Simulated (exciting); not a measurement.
## Electron–core-hole interaction in the S K spectrum of RbScS2

How far do the exchange and direct terms reshape the S K edge of RbScS2?

Calculated with exciting sodium; X-ray absorption, core-level Bethe-Salpeter equation, exchange and statically screened direct term, Tamm-Dancoff, all-electron LAPW+lo PBEsol.

## 1. The structure

Symmetry: R-3m, No. 166, trigonal system. The conventional cell has a = 3.830 Å, b = 3.830 Å, c = 22.656 Å, α = 90.00°, β = 90.00°, γ = 120.00°. Nearest to Rb lie 6 S at 3.25 Å. Sc has 6 S at 2.61 Å nearest. Nearest to S lie 3 Sc at 2.61 Å and 3 Rb at 3.25 Å. Farther neighbours and most contacts between anions are not listed.

Coordinates:

```xyz
4
Lattice="1.9149 1.1056 7.5520 -1.9149 1.1056 7.5520 0.0000 -2.2112 7.5520" Properties=species:S:1:pos:R:3 pbc="T T T"
Rb    0.0000    0.0000    0.0000
Sc    0.0000    0.0000   11.3280
S     0.0000    0.0000   17.4879
S     0.0000    0.0000    5.1681
```

Differences between curves are given as r.m.s. difference over r.m.s. height.

## 2. Ground state

The species files are the program's own, with muffin-tin radii set in the input.

input.xml

```
<input>
  <title>RbScS2</title>
  <structure speciespath="." autormt="false" epslat="1.0e-5">
    <crystal>
      <basevect>3.6187310417 2.0892753411 14.2712116906</basevect>
      <basevect>-3.6187310417 2.0892753411 14.2712116906</basevect>
      <basevect>0.0000000000 -4.1785506821 14.2712116906</basevect>
    </crystal>
    <species speciesfile="Rb.xml" rmt="2.464">
      <atom coord="0.0000000000 0.0000000000 0.0000000000"/>
    </species>
    <species speciesfile="Sc.xml" rmt="2.300">
      <atom coord="0.5000000000 0.5000000000 0.5000000000"/>
    </species>
    <species speciesfile="S.xml" rmt="2.300">
      <atom coord="0.7718900000 0.7718900000 0.7718900000"/>
      <atom coord="0.2281100000 0.2281100000 0.2281100000"/>
    </species>
  </structure>
  <groundstate do="fromscratch" xctype="GGA_PBE_SOL" ngridk="3 3 3" rgkmax="7" gmaxvr="14" nempty="8" swidth="0.001" maxscl="100" epsengy="1e-5"/>
</input>
```

Started as:

```sh
OMP_NUM_THREADS=1 mpirun -n 2 exciting
```

Numbers of over 12 decimals in the logs are rounded to 6 here.

Output:

```text
EXCITING SODIUM started
********************************************************************************
* Ground-state run starting from atomic densities                              *
********************************************************************************
+ Starting initialization                                                      +
[... lattice and species ...]
 Spin treatment                             :    spin-unpolarised
 Number of Bravais lattice symmetries       :      12
[...]
+ Self-consistent loop stopped                                                 +
 STATE.OUT is written
********************************************************************************
* Groundstate module stopped                                                   *
********************************************************************************
 Total time spent (seconds)                 :        31.22
- CAUTION! Warnings have been written in file WARNING.OUT !                    -
| EXCITING SODIUM stopped                                                      =
[key lines of the parts left out:]
Total energy                               :     -4540.35065606
Fermi energy                               :         0.17111345
```

The job ended after 33 s (2 MPI ranks of Arm Neoverse V2, shared host).

The warnings file holds hints only, no warning.

The mesh shows a gap of 1.82 eV. Core levels (Dirac, from the valence top):

```
atom  level  energy (eV)
   S  1s1/2      -2393.6
   S  2s1/2       -203.5
   S  2p1/2       -149.4
   S  2p3/2       -148.2
```

## 3. A richer basis for the empty states

Each species file gets more local orbitals, built from u and its energy derivative at 0.15 Ha and u at 0.9 Ha.

input.xml is that of step 2.

SPECIES.xml, added lines

```
<lo l="L">  <!-- L = 0, 1, 2 -->
  <wf matchingOrder="0" trialEnergy="0.1500" searchE="false"/>
  <wf matchingOrder="1" trialEnergy="0.1500" searchE="false"/>
  <wf matchingOrder="0" trialEnergy="0.9000" searchE="false"/>
</lo>
```

Started as:

```sh
OMP_NUM_THREADS=1 mpirun -n 2 exciting
```

Output:

```text
EXCITING SODIUM started
********************************************************************************
* Ground-state run starting from atomic densities                              *
********************************************************************************
+ Starting initialization                                                      +
[... lattice and species ...]
 Spin treatment                             :    spin-unpolarised
 Number of Bravais lattice symmetries       :      12
[...]
+ Self-consistent loop stopped                                                 +
 STATE.OUT is written
********************************************************************************
* Groundstate module stopped                                                   *
********************************************************************************
 Total time spent (seconds)                 :        33.27
- CAUTION! Warnings have been written in file WARNING.OUT !                    -
| EXCITING SODIUM stopped                                                      =
[key lines of the parts left out:]
Total energy                               :     -4540.35139413
Fermi energy                               :         0.17142264
```

Elapsed: 34 s, on 2 MPI ranks.

Against the first ground state the total energy moves by -5 meV an atom and the gap by 0.00 eV.

## 4. Screening, kernels and BSE for S atom 3

The absorber has 3 Sc at 2.61 Å and 3 Rb at 3.25 Å (distorted octahedral, site symmetry 3m).

Changes to input.xml since step 3:

```diff
@@ -19,3 +19,20 @@
   </structure>
-  <groundstate do="fromscratch" xctype="GGA_PBE_SOL" ngridk="3 3 3" rgkmax="7" gmaxvr="14" nempty="8" swidth="0.001" maxscl="100" epsengy="1e-5"/>
+  <groundstate do="skip" xctype="GGA_PBE_SOL" ngridk="3 3 3" rgkmax="7" gmaxvr="14" nempty="8" swidth="0.001" maxscl="100" epsengy="1e-5"/>
+  <xs xstype="BSE" ngridk="3 3 3" ngridq="3 3 3" vkloff="0.097 0.273 0.493" rgkmax="7" nempty="47" gqmax="3" lmaxapwwf="5" lmaxemat="2" broad="0.01654" tevout="true">
+    <energywindow intv="87.588 89.205" points="439"/>
+    <screening screentype="full" nempty="73"/>
+    <BSE xas="true" xasspecies="3" xasatom="1" xasedge="K" bsetype="singlet" nstlxas="1 43"/>
+    <qpointset>
+      <qpoint>0 0 0</qpoint>
+    </qpointset>
+    <plan>
+      <doonly task="xsgeneigvec"/>
+      <doonly task="writepmatxs"/>
+      <doonly task="scrgeneigvec"/>
+      <doonly task="scrwritepmat"/>
+      <doonly task="screen"/>
+      <doonly task="scrcoulint"/>
+      <doonly task="exccoulint"/>
+    </plan>
+  </xs>
 </input>
```

input.xml for the last start (plan only)

```
  <plan>
    <doonly task="bse"/>
  </plan>
```

Started as:

```sh
OMP_NUM_THREADS=1 mpirun -n 2 exciting
OMP_NUM_THREADS=2 exciting
```

Output:

```text
| EXCITING SODIUM started for task xsgeneigvec ( 301)                          =
One-shot GS runs for BSE calculations
One-shot GS runs for k+qmt/2 grids
Info(xsgeneigvec): Generating eigenvectors for Q-point      1
Info(xsgeneigvec): Generation of eigenvectors finished
| EXCITING SODIUM started for task writepmatxs ( 320)                          =
Info(writepmatxs): Momentum matrix elements finished
| EXCITING SODIUM started for task scrgeneigvec ( 401)                         =
One-shot GS runs for BSE calculations
One-shot GS runs for k+qmt/2 grids
[...]
Info(setup_bse_block): Setting up RR part of hamiltonian
Info(setup_bse_block): Singlet spin state
Info(bse): Diagonalizing RR Hamiltonian (TDA)
Info(bse): Invoking Lapack routine ZHEEVR
      2322 eigen solutions found in the interval:
         i1=       1 i2=    2322
Info(bse): Writing excition energies and oscillator strengths to text file.
Info(makespectrum_dist): Making spectrum using formula for coupling with time reversed AR basis.
Info(makespectrum_dist): Using formalism for vanishing momentum transfer.
Info(writederived): Writing quantities derived from the macroscopic dielectric function.
Info(bselauncher): Spectrum finished for iqmt=  1
Info(bselauncher): All done for BSE type singlet
```

The job ended after 22 min (2 MPI ranks).

Wall time by task: xsgeneigvec 7.3 s, writepmatxs 6.2 s, scrgeneigvec 5.7 s, scrwritepmat 3.3 s, screen 2.5 min, scrcoulint 7.9 min, exccoulint 11 min, bse 12 s.

The S K spectrum of S atom 3 (energy from the Kohn–Sham onset, core level to the lowest empty state found on the meshes used, 2395.33 eV; the shifted mesh sets it, since it comes nearer the band minimum than the ground-state mesh; Im ε scaled to the maximum of the singlet run; cut below the end of the band set):

```
E (eV)  isotropic  ε ⊥ c  ε ∥ c
  -5.0       0.02   0.02   0.02
  -4.5       0.03   0.03   0.03
  -4.0       0.03   0.03   0.03
  -3.5       0.04   0.04   0.04
  -3.0       0.05   0.05   0.05
  -2.5       0.07   0.07   0.07
  -2.0       0.10   0.10   0.11
  -1.5       0.18   0.16   0.21
  -1.0       0.38   0.33   0.49
  -0.5       0.62   0.64   0.58
   0.0       0.75   0.85   0.54
   0.5       0.77   0.82   0.66
   1.0       0.93   1.01   0.78
   1.5       0.90   0.87   0.97
   2.0       0.63   0.56   0.75
   2.5       0.52   0.49   0.58
   3.0       0.52   0.54   0.49
   3.5       0.56   0.57   0.54
   4.0       0.64   0.67   0.58
   4.5       0.91   0.95   0.84
   5.0       1.00   1.04   0.92
   5.5       1.00   1.04   0.91
   6.0       0.92   0.95   0.87
   6.5       0.89   0.82   1.04
   7.0       0.82   0.72   1.02
   7.5       0.72   0.63   0.89
   8.0       0.66   0.61   0.76
   8.5       0.53   0.51   0.57
   9.0       0.43   0.43   0.41
   9.5       0.35   0.37   0.32
  10.0       0.30   0.32   0.27
  10.5       0.32   0.33   0.28
  11.0       0.31   0.32   0.29
  11.5       0.32   0.33   0.29
  12.0       0.33   0.34   0.30
  12.5       0.33   0.35   0.28
  13.0       0.30   0.31   0.28
  13.5       0.28   0.28   0.27
  14.0       0.29   0.29   0.28
  14.5       0.34   0.36   0.32
  15.0       0.35   0.37   0.33
  15.5       0.38   0.38   0.37
  16.0       0.42   0.41   0.43
  16.5       0.46   0.46   0.47
  17.0       0.44   0.45   0.43
  17.5       0.43   0.43   0.42
  18.0       0.36   0.34   0.39
  18.5       0.30   0.27   0.37
  19.0       0.31   0.26   0.39
  19.5       0.30   0.26   0.36
  20.0       0.28   0.26   0.33
  20.5       0.29   0.29   0.29
```

Maxima (height): 1.2 eV (1.00), 5.0 eV (1.00), 12.5 eV (0.33) and 16.6 eV (0.46).

The Hamiltonian has 2322 rows. The lowest groups of eigenvalues and the brightest ones, on the scale above. Core spinors bring spin-forbidden partners, so dark means forbidden by spin or by symmetry, and the shifted mesh splits states that symmetry would keep together:

```
energy (eV)  states within 10 meV  relative strength
     -0.892                     2               0.63
     -0.839                     2               0.41
     -0.601                     2               0.54
     -0.493                     2               0.21
     -0.433                     2               0.11
     -0.345                     2               0.42
     -0.305                     2               0.56
      0.074                     4               0.52
      0.124                     4               0.80
      1.170                     1               0.68
      1.253                     2               1.00
```

## 5. Independent particles

Changes to input.xml since step 4:

```diff
@@ -23,3 +23,3 @@
     <screening screentype="full" nempty="73"/>
-    <BSE xas="true" xasspecies="3" xasatom="1" xasedge="K" bsetype="singlet" nstlxas="1 43"/>
+    <BSE xas="true" xasspecies="3" xasatom="1" xasedge="K" bsetype="IP" nstlxas="1 43"/>
     <qpointset>
@@ -28,9 +28,3 @@
     <plan>
-      <doonly task="xsgeneigvec"/>
-      <doonly task="writepmatxs"/>
-      <doonly task="scrgeneigvec"/>
-      <doonly task="scrwritepmat"/>
-      <doonly task="screen"/>
-      <doonly task="scrcoulint"/>
-      <doonly task="exccoulint"/>
+      <doonly task="bse"/>
     </plan>
```

Started as:

```sh
OMP_NUM_THREADS=2 exciting
```

Output:

```text
| EXCITING SODIUM started for task bse ( 445)                                  =
Info(bselauncher): Init time:    1.143803
Info(bselauncher): Setting up and diagonalizing BSE Hamiltonian.
Info(bselauncher): Using momentum transfer vectors from list :   1 to  1
Info(bselauncher): Distributing qmt-points over   1 processes.
Info(bselauncher): BSE type: IP
Info(bselauncher): Momentum transfer list index: iqmt=  1
Info(bselauncher): Momentum transfer: vqmtl=   0.000   0.000   0.000
Info(bse): Inspecting occupations...
Info(setranges_modxs): Number of non-reduced k-points:       27
[...]
highest unoccupied state:  59
  Opening gap with a scissor of:      0.000/H      0.000/eV
Info(select_transitions): Number of participating transitions:    2322
Info(bse): Selecting transitions...
Info(bse):bsegap (eV):  2395.332052
Info(bse): IP requested, nothing much to do
Info(bse): Writing excition energies and oscillator strengths to text file.
Info(makespectrum_dist): Making spectrum using formula for coupling with time reversed AR basis.
Info(makespectrum_dist): Using formalism for vanishing momentum transfer.
Info(writederived): Writing quantities derived from the macroscopic dielectric function.
Info(bselauncher): Spectrum finished for iqmt=  1
Info(bselauncher): All done for BSE type IP
```

The job ended after 3 s (2 threads).

Maxima (height): 2.7 eV (0.64), 8.9 eV (0.91), 12.3 eV (0.45), 18.2 eV (0.61) and 19.8 eV (0.50); 1 lower ones aren't listed. The spectrum differs from the singlet run by 53 % r.m.s. Moving the earlier curve by +2.1 eV leaves 28 %. The highest maximum lies at 8.9 eV (0.91), against 5.0 eV (1.00).

## 6. Exchange alone

Changes to input.xml since step 5:

```diff
@@ -23,3 +23,3 @@
     <screening screentype="full" nempty="73"/>
-    <BSE xas="true" xasspecies="3" xasatom="1" xasedge="K" bsetype="IP" nstlxas="1 43"/>
+    <BSE xas="true" xasspecies="3" xasatom="1" xasedge="K" bsetype="RPA" nstlxas="1 43"/>
     <qpointset>
```

Started as:

```sh
OMP_NUM_THREADS=2 exciting
```

Output:

```text
| EXCITING SODIUM started for task bse ( 445)                                  =
Info(bselauncher): Init time:    1.132604
Info(bselauncher): Setting up and diagonalizing BSE Hamiltonian.
Info(bselauncher): Using momentum transfer vectors from list :   1 to  1
Info(bselauncher): Distributing qmt-points over   1 processes.
Info(bselauncher): BSE type: RPA
Info(bselauncher): Momentum transfer list index: iqmt=  1
Info(bselauncher): Momentum transfer: vqmtl=   0.000   0.000   0.000
Info(bse): Inspecting occupations...
Info(setranges_modxs): Number of non-reduced k-points:       27
[...]
Info(setup_bse_block): Setting up RR part of hamiltonian
Info(setup_bse_block): Using RPA approximation
Info(bse): Diagonalizing RR Hamiltonian (TDA)
Info(bse): Invoking Lapack routine ZHEEVR
      2322 eigen solutions found in the interval:
         i1=       1 i2=    2322
Info(bse): Writing excition energies and oscillator strengths to text file.
Info(makespectrum_dist): Making spectrum using formula for coupling with time reversed AR basis.
Info(makespectrum_dist): Using formalism for vanishing momentum transfer.
Info(writederived): Writing quantities derived from the macroscopic dielectric function.
Info(bselauncher): Spectrum finished for iqmt=  1
Info(bselauncher): All done for BSE type RPA
```

Wall time 14 s (2 threads).

Maxima (height): 2.7 eV (0.64), 8.9 eV (0.91), 12.3 eV (0.45), 18.2 eV (0.61) and 19.8 eV (0.50); 1 lower ones aren't listed. The spectrum is that of the independent-particle run within 1 %.

## 7. Direct term alone

Changes to input.xml since step 6:

```diff
@@ -23,3 +23,3 @@
     <screening screentype="full" nempty="73"/>
-    <BSE xas="true" xasspecies="3" xasatom="1" xasedge="K" bsetype="RPA" nstlxas="1 43"/>
+    <BSE xas="true" xasspecies="3" xasatom="1" xasedge="K" bsetype="triplet" nstlxas="1 43"/>
     <qpointset>
```

Started as:

```sh
OMP_NUM_THREADS=2 exciting
```

Output:

```text
| EXCITING SODIUM started for task bse ( 445)                                  =
Info(bselauncher): Init time:    1.136390
Info(bselauncher): Setting up and diagonalizing BSE Hamiltonian.
Info(bselauncher): Using momentum transfer vectors from list :   1 to  1
Info(bselauncher): Distributing qmt-points over   1 processes.
Info(bselauncher): BSE type: triplet
Info(bselauncher): Momentum transfer list index: iqmt=  1
Info(bselauncher): Momentum transfer: vqmtl=   0.000   0.000   0.000
Info(bse): Inspecting occupations...
[...]
Info(setup_bse_block): Setting up RR part of hamiltonian
Info(setup_bse_block): Triplet spin state
Info(bse): Diagonalizing RR Hamiltonian (TDA)
Info(bse): Invoking Lapack routine ZHEEVR
      2322 eigen solutions found in the interval:
         i1=       1 i2=    2322
Info(bse): Writing excition energies and oscillator strengths to text file.
Info(makespectrum_dist): Making spectrum using formula for coupling with time reversed AR basis.
Info(makespectrum_dist): Using formalism for vanishing momentum transfer.
Info(writederived): Writing quantities derived from the macroscopic dielectric function.
Info(bselauncher): Spectrum finished for iqmt=  1
Info(bselauncher): All done for BSE type triplet
```

It took 14 s on 2 threads.

Maxima (height): 1.2 eV (1.00), 5.0 eV (1.00), 12.5 eV (0.33) and 16.6 eV (0.46). The spectrum is that of the singlet run within 1 %.

## 8. Another input

In this try the input is made faulty on purpose, to show what that does.

Changes to input.xml since step 7:

```diff
@@ -22,4 +22,4 @@
     <energywindow intv="87.588 89.205" points="439"/>
-    <screening screentype="full" nempty="73"/>
-    <BSE xas="true" xasspecies="3" xasatom="1" xasedge="K" bsetype="triplet" nstlxas="1 43"/>
+    <screening screentype="full" nempty="3"/>
+    <BSE xas="true" xasspecies="3" xasatom="1" xasedge="K" bsetype="singlet" nstlxas="1 43"/>
     <qpointset>
@@ -28,3 +28,6 @@
     <plan>
-      <doonly task="bse"/>
+      <doonly task="scrgeneigvec"/>
+      <doonly task="scrwritepmat"/>
+      <doonly task="screen"/>
+      <doonly task="scrcoulint"/>
     </plan>
```

input.xml for the last start (plan only)

```
  <plan>
    <doonly task="bse"/>
  </plan>
```

Started as:

```sh
OMP_NUM_THREADS=1 mpirun -n 2 exciting
OMP_NUM_THREADS=2 exciting
```

Output:

```text
| EXCITING SODIUM started for task scrgeneigvec ( 401)                         =
One-shot GS runs for BSE calculations
One-shot GS runs for k+qmt/2 grids
Info(xsgeneigvec): Generating eigenvectors for Q-point      1
Using screening GS parameters.
Info(xsgeneigvec): Generation of eigenvectors finished
| EXCITING SODIUM started for task scrwritepmat ( 420)                         =
Info(writepmatxs): Momentum matrix elements finished
Info(scrwritepmat): Momentum matrix elements for screening finished
| EXCITING SODIUM started for task screen ( 430)                               =
[...]
Info(setup_bse_block): Setting up RR part of hamiltonian
Info(setup_bse_block): Singlet spin state
Info(bse): Diagonalizing RR Hamiltonian (TDA)
Info(bse): Invoking Lapack routine ZHEEVR
      2322 eigen solutions found in the interval:
         i1=       1 i2=    2322
Info(bse): Writing excition energies and oscillator strengths to text file.
Info(makespectrum_dist): Making spectrum using formula for coupling with time reversed AR basis.
Info(makespectrum_dist): Using formalism for vanishing momentum transfer.
Info(writederived): Writing quantities derived from the macroscopic dielectric function.
Info(bselauncher): Spectrum finished for iqmt=  1
Info(bselauncher): All done for BSE type singlet
```

It took 8.6 min on 2 MPI ranks.

Wall time by task: scrgeneigvec 7 s, scrwritepmat 2.8 s, screen 26 s, scrcoulint 7.8 min, bse 11 s.

The input has a fault: far too few empty states in the screening. Against the singlet run the r.m.s. difference is 67 %. Moving the earlier curve by -1.8 eV leaves 35 %. The highest maximum lies at -1.3 eV (1.66), against 5.0 eV (1.00). The first bright state moves from -0.89 to -1.88 eV. Too few states underscreen, so the attraction is too strong.

```
E (eV)  first run  this run
  -6.0       0.02      0.03
  -5.0       0.02      0.05
  -4.0       0.03      0.09
  -3.0       0.05      0.22
  -2.0       0.10      1.05
  -1.0       0.38      1.49
   0.0       0.75      0.94
   1.0       0.93      0.67
   2.0       0.63      0.60
   3.0       0.52      0.78
   4.0       0.64      1.03
   5.0       1.00      0.73
   6.0       0.92      0.59
   7.0       0.82      0.41
   8.0       0.66      0.30
   9.0       0.43      0.22
  10.0       0.30      0.21
  11.0       0.31      0.26
  12.0       0.33      0.26
  13.0       0.30      0.21
  14.0       0.29      0.27
  15.0       0.35      0.32
  16.0       0.42      0.37
  17.0       0.44      0.28
  18.0       0.36      0.21
  19.0       0.31      0.21
  20.0       0.28      0.20
```

(Part 1 of 2 ends here.)

[Banner, clock and machine lines of the logs are left out without a mark of their own.]

[Logs are printed without paths, hosts, clocks, repeated set-up lines and the standing remarks that a program may print on its own settings, such as how far it seeks lower states.]

[Hosts, paths, dates, database ids (printed as entryN), source tags and the programs' standing remarks are cut or masked in the printed files.]
